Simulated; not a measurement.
# Ga_Mg in MgF2 (P4_2/mnm), charge +1, part 2 of 2

One charge state (+1) of a substitutional impurity in MgF2 (P4_2/mnm), run in a cell of 72 host atoms with 1 Mg taken out and 1 Ga put in.

Plane-wave PAW DFT, PBEsol; relaxation and single points of a defect supercell at fixed charge in a uniform background.

So far: Set-up; Geometry, PBEsol.

### 3. Levels and charges at this geometry

Level of this step: plane-wave PAW DFT, PBEsol; single point of a charged defect supercell on the structure relaxed with PBEsol; PAW set soft_1.

The relaxed structure is kept and the sampling changed to a 2×2×2 shifted mesh. This run also reports how far each state near the gap is spread.

The sampling is now a 2×2×2 shifted mesh.

qp1.point/input.yaml

```yaml
crystal:
  checkpoint: "../qp1.relax.run"
  host: checkpoint
total_charge: 1
basis:
  ecutwfc: 420
  xc_grid: 2
hamiltonian:
  xc: pbesol
  pseudopotentials: { kind: paw, paw: { folder: soft_1 }, xc_functional: pbe }
kpoints:
  mp_grid: { grid: [2, 2, 2], shift: [0.5, 0.5, 0.5] }
scf:
  occupations: { method: fermi_dirac, width: 0.01 }
  max_iter: 100
output:
  forces: true
  eigenvalues: true
  charged_corrections:
    epsilon: [2.03, 2.03, 2.06]
    static_epsilon: [5.73, 5.73, 4.84]
    defect_position: [0.5, 0.5, 0.666667]
  eigenstates: { localisation: true }
  populations: true
  band_densities: [{ bands: [v1, v1] }, { bands: [c1, c1] }]
  write_density: true
  write_potential: true
  volumetric_format: npy
  elf: true
checkpoint:
  read: "../qp1.relax.run"
  write: "../qp1.point.run"
  compress: false
  write_wavefunctions: false
  write_every: 100000
```

Started as:

```sh
$ dft run input.yaml --threads 4 --pin off --max-ram 7536MiB --backend cpu --events-out ev --progress --plain --runs-dir out
```

Numbers of over 12 decimals in the logs are rounded to 6 here.

Log:

```text
[...]
Warning: at least one further symmetry operation maps every atom of the structure, as the run holds it, onto an atom to within 1.26e-5 (fractional), and is not used: to satisfy it, and what else the atoms miss by up to 2.00e-5, twice [...]
crystal.checkpoint: the structure is that of <dir>, a `relax` run, at its step 5: its result, under pbesol at a charge of 1 e; 72 atoms read, 0 with a starting moment; crystal.structure_sha256 for this input is
[...]
Crystal: 72 atoms, lattice volume = 791.292 Å³
Basis set: ecut = 420 eV, 15483 PW (Γ), exchange–correlation on 128×128×128 points (8 copies of the dense FFT grid, shifted against one another)
Bands: 361, of which v1, the nominal top of the filled ones, is band 289 counted from 1 (288 counted from 0)
Symmetry: 1 space group operations
[...]
k-points: 4 of 8 (time reversal used)
[...]
iter 1 solved again at ethr=2.78e-8 eV; its pass at ethr=3.10e-3 eV (dr2=1.61e-4 eV) is discarded
[...]
SCF iter   3: F=-86264.544557 eV  HF=-86264.544557 eV  |F-HF|=9.34e-9  |Δ(HF+E_count)|=   5.22e-7  Δρ=2.34e-6  dr2=2.11e-8  ethr=1.73e-11  ⟨swp⟩=12.0  Hψ=9560  notcnv=0
SCF 1 converged in 3 iterations: F = -86264.544557 eV  dr2 = 2.11e-8
[...]
SCF converged after 3 iterations
Free energy (F): -86264.544557 eV
[...]
Internal energy: -86264.544557 eV  (E = F + TS)
E sigma→0 (E₀):  -86264.544557 eV
Fermi energy:    5.517530 eV
[...]
--- Forces (eV/Å), atoms counted from 1 ---
  atom   1  Mg     0.00006251     0.00011868    -0.00003672
  atom   2  Mg     0.00009215     0.00021712    -0.00002233
  [... 12 atoms left out ...]
  atom  15  F      0.00076413     0.00088015     0.00003138
  [... 12 atoms left out ...]
  atom  28  F     -0.00038764     0.00043705     0.00036094
  [... 5 atoms left out ...]
  atom  34  F     -0.00051023     0.00024332    -0.00035018
  [... 13 atoms left out ...]
  atom  48  F      0.00029606    -0.00043020     0.00021566
  [... 4 atoms left out ...]
  atom  53  F     -0.00010273    -0.00000072     0.00009300
  atom  54  F      0.00029664    -0.00041119    -0.00027632
  [... 1 atom left out ...]
  atom  56  Mg    -0.00005820     0.00009302    -0.00418336
  [... 5 atoms left out ...]
  atom  62  Mg     0.00005864     0.00012731     0.00392142
  [... 5 atoms left out ...]
  atom  68  Ga     0.00020661    -0.00009290     0.00006777
  [... 2 atoms left out ...]
  atom  71  F     -0.00091703    -0.00071330    -0.00011721
  [... 1 atom left out ...]
  max |Σ_I F_I| component: 7.53e-6 eV/Å
[...]
F Makov-Payne    = n/a  (the rows are of the electrons' constant alone; dft place-levels tells what screens the charge)
[...]
--- Band table (eV) ---
[...]
[... further k-points left out ...]
--- Löwdin populations: 72 sites ---
  site symbol       q [e]
     0     Mg      8.3419
     1     Mg      8.3413
  [... 12 atoms left out ...]
    14      F      7.5891
  [... 12 atoms left out ...]
    27      F      7.5905
  [... 5 atoms left out ...]
    33      F      7.5905
  [... 13 atoms left out ...]
    47      F      7.5905
  [... 4 atoms left out ...]
    52      F      7.7707
    53      F      7.5905
  [... 1 atom left out ...]
    55     Mg      8.3296
  [... 5 atoms left out ...]
    61     Mg      8.3296
  [... 5 atoms left out ...]
    67     Ga     11.7669
  [... 2 atoms left out ...]
    70      F      7.5891
  [... 1 atom left out ...]
  spilling = 0.004164 (of n_electrons = 578.000000)
--- Band densities, each state counted as filled ---
  window                                       electrons  max residual (eV)  cut levels
  bands: [v1, v1]                               2.000000            7.6e-10           0
  bands: [c1, c1]                               2.000000             2.1e-4           0
```

It took 83 s on 4 threads of Arm Neoverse V1, shared host; peak memory 4.9 GiB; 5.4 min of CPU time.

In the SCF lines HF is the Harris–Foulkes energy and dr2 the Hartree energy of the density residual, in eV; the loop may stop once dr2 is under the threshold and the program's other checks hold. Hψ counts applications of the Hamiltonian.

Under PBEsol at a 2×2×2 shifted mesh the largest force component on this structure is 0.00 eV/Å.

States next to the filling edge at the first k-point, on the run's own zero (eigenstates.tsv). The participation number counts the atoms that a state is spread over, of 72; bands count from 0.

```tsv
spin	band	energy (eV)	occupation	participation	largest share on	share
both	283	1.955	2.00	28.8	F17	0.07
both	284	1.959	2.00	27.7	F33	0.06
both	285	2.030	2.00	34.8	F57	0.05
both	286	2.033	2.00	24.3	F5	0.08
both	287	2.033	2.00	24.4	F23	0.06
both	288	2.226	2.00	38.9	F24	0.04
both	289	8.809	0.00	9.3	Ga68	0.27
both	290	10.142	0.00	56.6	Ga68	0.07
both	291	10.973	0.00	57.0	F33	0.02
both	292	10.991	0.00	56.1	F3	0.03
both	293	11.497	0.00	49.0	F11	0.04
```

Under PBEsol at the first k-point of a 2×2×2 shifted mesh, the highest filled state is spread over 39 of 72 atoms, and the lowest empty one, 6.58 eV above it, is spread over 9 of 72 atoms.

Valence electrons by atom (Löwdin), nearest atoms first, with the excess over far atoms of the same element, which can also hold differences between inequivalent host sites (the log counts sites from 0):

```tsv
atom	distance from the centre (Å)	electrons	excess
Ga68	0.01	11.767	-
F54	1.91	7.591	-0.184
F15	1.91	7.589	-0.185
F71	1.91	7.589	-0.185
F34	1.91	7.590	-0.184
F48	1.91	7.590	-0.184
F28	1.92	7.590	-0.184
Mg56	3.09	8.330	-0.012
```

Smooth density of the highest filled band in the ab plane at fractional z = 0.667, through the centre, with atoms of Mg and F and Ga within 0.45 Å of it.

Ten steps, logarithmic in the rise over the least value, from '0' (-0.01 × 1e-2 Å⁻³) to '9' (9.03 × 1e-2 Å⁻³), each cell a mean:
```
00000001110000000000111000
00000013430000000001354100
00000025872100000003697210
00000025887410000002599841
00000001377310000001248741
00122000133200000000024421
01465100011000012100011100
02587420000000024200000000
01469731000000023430000000
00037531000000001320000000
00013210000000000100000000
00000000000000000000000000
00000000000000000000111000
00000000120000000001354100
00000001441000000002587310
00000001344100000001478731
00000000033100000000138731
01232000000000012100024320
02576100000000146410001100
03698531000000269742000000
02479851000000146984100000
00047631000000003653100000
00013310000000001221000000
00000000000000000000000000
```
Columns run along a (9.3 Å), rows up along b (9.3 Å). Atoms in or near the plane, at fractional coordinates: Mg at (0.00, 0.00), F at (0.35, 0.35), F at (0.15, 0.15), Mg at (0.00, 0.50), F at (0.35, 0.85), F at (0.15, 0.65), Mg at (0.50, 0.00), F at (0.85, 0.35), F at (0.65, 0.15), Ga at (0.50, 0.50), F at (0.85, 0.85), F at (0.65, 0.65).

Smooth density of the lowest empty band in the ab plane at fractional z = 0.667, through the centre, with atoms of Mg and F and Ga within 0.45 Å of it.

Ten even steps from '_' (-0.55 Å⁻³) to '@' (0.39 Å⁻³), each cell a mean:
```
++++++++++++++++++++++++++++++++++++++++++++++++++++
++++++++++++++++++++++++++++++++++++++++++++++++++++
++++++++++++++++++++++++++++++++++++++++++++++++++++
++++++++++++++++++**++++++++++++++++++++++**++++++++
++++++++++++++++++++++++++++++++++++++++++++++++++++
++++++++++++++++++++++++++++++++++++++++++++++++++++
++++++++++++++++++++++++++++++++++****++++++++++++++
++++++++++++++++++++++++**++++********++++++++++++++
++++++++**++++++++++********++**@@##++++++++++++++++
++++++++++++++++++******####****##**++++++++++++++++
++++++++++++++++++****####**##****++++++++++++++++++
++++++++++++++++++****##--__**##****++++++++++++++++
++++++++++++++++++****##++--**##****++++++++++++++++
++++++++++++++++++******######******++++++++++++++++
++++++++++++++++**%%##************++++++++++++++++++
++++++++++++++++**####++++******++++++++++**++++++++
++++++++++++++****++++++++++++++++++++++++++++++++++
++++++++++++++++**++++++++++++++++++++++++++++++++++
++++++++++++++++++++++++++++++++++++++++++++++++++++
++++++++**++++++++++++++++++++++****++++++++++++++++
++++++++++++++++++++++++++++++++++++++++++++++++++++
++++++++++++++++++++++++++++++++++++++++++++++++++++
++++++++++++++++++++++++++++++++++++++++++++++++++++
++++++++++++++++++++++++++++++++++++++++++++++++++++
```
Columns run along a (9.3 Å), rows up along b (9.3 Å). Atoms in or near the plane, at fractional coordinates: Mg at (0.00, 0.00), F at (0.35, 0.35), F at (0.15, 0.15), Mg at (0.00, 0.50), F at (0.35, 0.85), F at (0.15, 0.65), Mg at (0.50, 0.00), F at (0.85, 0.35), F at (0.65, 0.15), Ga at (0.50, 0.50), F at (0.85, 0.85), F at (0.65, 0.65).

ELF in the ab plane at fractional z = 0.667, through the centre, with atoms of Mg and F and Ga within 0.45 Å of it. It is the smooth field of the valence electrons, not physical close to the nuclei.

Values, 13 rows by 16 columns, each cell a mean:
```
0.24 0.07 0.02 0.02 0.27 0.50 0.32 0.20 0.23 0.07 0.02 0.03 0.27 0.50 0.30 0.20
0.02 0.02 0.02 0.11 0.68 0.70 0.76 0.35 0.03 0.02 0.02 0.13 0.69 0.70 0.77 0.32
0.01 0.05 0.12 0.10 0.52 0.74 0.74 0.34 0.02 0.04 0.07 0.10 0.57 0.74 0.74 0.32
0.11 0.58 0.72 0.56 0.15 0.22 0.18 0.04 0.12 0.57 0.69 0.45 0.12 0.25 0.19 0.03
0.19 0.76 0.66 0.76 0.31 0.02 0.03 0.05 0.21 0.73 0.65 0.76 0.23 0.02 0.02 0.02
0.19 0.32 0.64 0.53 0.11 0.02 0.08 0.11 0.11 0.35 0.62 0.52 0.09 0.02 0.02 0.15
0.25 0.12 0.05 0.04 0.06 0.17 0.15 0.05 0.03 0.12 0.08 0.04 0.07 0.17 0.09 0.27
0.11 0.03 0.02 0.05 0.52 0.74 0.62 0.22 0.11 0.09 0.03 0.06 0.54 0.75 0.64 0.19
0.02 0.02 0.02 0.07 0.61 0.70 0.75 0.42 0.04 0.02 0.02 0.12 0.68 0.67 0.77 0.42
0.03 0.28 0.46 0.30 0.18 0.49 0.48 0.15 0.04 0.27 0.44 0.25 0.25 0.57 0.51 0.15
0.19 0.74 0.69 0.74 0.28 0.03 0.02 0.01 0.21 0.73 0.70 0.73 0.25 0.04 0.03 0.01
0.11 0.60 0.75 0.73 0.24 0.02 0.03 0.04 0.13 0.61 0.75 0.72 0.23 0.02 0.02 0.04
0.25 0.14 0.28 0.20 0.03 0.02 0.04 0.25 0.25 0.15 0.28 0.21 0.03 0.02 0.03 0.26
```
Columns run along a (9.3 Å), rows up along b (9.3 Å). Atoms in or near the plane, at fractional coordinates: Mg at (0.00, 0.00), F at (0.35, 0.35), F at (0.15, 0.15), Mg at (0.00, 0.50), F at (0.35, 0.85), F at (0.15, 0.65), Mg at (0.50, 0.00), F at (0.85, 0.35), F at (0.65, 0.15), Ga at (0.50, 0.50), F at (0.85, 0.85), F at (0.65, 0.65).

From the caveats of place-levels on the PBEsol run of this state at a 2×2×2 shifted mesh, each cut to its opening words:

- charge +1: it parts from the run at its places by a charge that spreads by about 2 Å along one vector (1.6 Å or more is wide), by the spins about the atoms, where the [...]
- charge +1: its alignment with the host at atomic sites is doubtful: the mean over the far sites moves by +0.0529 eV from their farther parts to their nearer, more than [...]

### 4. Outcome

```json
{
 "charge": "+1",
 "total moment": "none, the run has no spin polarisation",
 "energy gained in the first finished relaxation of this state as set up": "1.54 eV, from the randomly displaced start",
 "largest displacement from the ideal sites": "0.09 Å",
 "neighbours of Ga68": "F 1.91, F 1.91, F 1.91, F 1.91, F 1.91, F 1.91 Å",
 "move of Ga68 off its site": "0.00 Å",
 "highest filled state at the first k-point": "spread over 39 of 72 atoms",
 "lowest empty state at the first k-point": "6.58 eV above it, spread over 9 of 72 atoms"
}
```

At charge +1 the cell relaxes by 1.54 eV from its start (a figure that depends in part on that start) in its first finished relaxation; after the last one (PBEsol) atoms stand up to 0.09 Å from the ideal sites; at the first k-point the highest filled state is spread over 39 of 72 atoms and the lowest empty one lies 6.58 eV above it. place-levels (PBEsol) holds charge +1 at 0 μB, and puts (+1/0) at 5.29 eV (no change of the lowest state) above the valence top, with a gap of 6.89 eV. The energy fell by 1.538 eV from the randomly displaced start; against the sites as typed, F48 ends farthest off, by 0.09 Å, once the mean shift is taken out. Against a neutral run at the same places, place-levels reads the difference in charge as wide (2.04 Å where it is widest against the cell, wide from 1.59 Å); the carrier so read can be that of either run. Limits: PBEsol makes the gap too small and tends to spread out bound carriers.

[Logs are printed without paths, hosts, clocks, repeated set-up lines and the standing remarks that a program may print on its own settings, such as how far it seeks lower states.]

[Hosts, paths, dates, database ids (printed as entryN), source tags and the programs' standing remarks are cut or masked in the printed files.]

[A defect's name tells the site on which it was built; relaxed atoms can leave that site.]

[For some hosts the program warned that the k-mesh of the response run may be too coarse for force constants and the static dielectric constant; such warnings are not shown here.]
